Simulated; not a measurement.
## AlN (F-43m): free strain along [010] against strain, fitted and tested on a withheld row

System: AlN (F-43m), 1 N and 1 Al in the cell. From the study “AlN (F-43m): modes against uniaxial strain along [001]”.

Method: DFT PBE, scalar-relativistic, plane waves, PAW; PAW set soft_1. Settings shared by all rows: cutoff 420 eV. Only the zone centre was solved, so an instability at another wavevector cannot show here.

Stress is positive in compression; energies are extrapolated to zero smearing, and E0 is that at rest; the edges not held and the atoms are relaxed in each cell.

Computed values, one withheld:

```
strain (%)  free strain along [010] (%)
        -4                        1.474
        -3                        1.090
        -2                        0.715
        -1                        0.352
         0                        0.000
         1                       -0.339
         2                       -0.666
         3                       -0.980
         4                            ?
```

Choose a law, fit it, and give the withheld free strain along [010] (strain = 4 %).

**Law.** A free edge answers a strain in proportion at first, so a cubic holds the ratio and its change. In symbols, y = c0 + c1 x + c2 x² + c3 x³, both in %, with free strain along [010] in %.

**Fit.** Least squares on 8 rows gives c0 = 3.2900e-4, c1 = -0.34571, c2 = 0.006053 and c3 = 9.0909e-5.

```
strain (%)  computed      fit  computed − fit
        -4     1.474   1.4742         -0.0002
        -3     1.090   1.0895          0.0005
        -2     0.715   0.7152         -0.0002
        -1     0.352   0.3520          0.0000
         0     0.000   0.0003         -0.0003
         1    -0.339  -0.3392          0.0002
         2    -0.666  -0.6662          0.0002
         3    -0.980  -0.9799         -0.0001
```

At zero strain the ratio is −c1 = 0.346, the Poisson ratio for this pair of directions.

**Prediction.** At strain = 4 % the law predicts -1.2798 %. The computed value is -1.280 %, within one unit of its last digit of the prediction. The row lies beyond the fitted rows, so this is an extrapolation. The miss is of the size of the rounding of the printed values.

Measured cost of this study's runs, whether or not they are used above (PBE, AlN, 2 atoms, cutoff 420 eV), all on 4 threads of Arm Neoverse V2, shared host:

| run | k-mesh | runs | wall time |
| --- | --- | --- | --- |
| cell relaxation | 10×10×10 | 1 | 2.1 s |
| cell relaxation | 12×12×12 | 9 | 0.98 to 4.4 s each |
| DFPT phonons | 12×12×12 | 9 | 4.7 to 27 s each |

[Logs are printed without paths, hosts, clocks, repeated set-up lines and the standing remarks that a program may print on its own settings, such as how far it seeks lower states.]

[Hosts, paths, dates, database ids (printed as entryN), source tags and the programs' standing remarks are cut or masked in the printed files.]
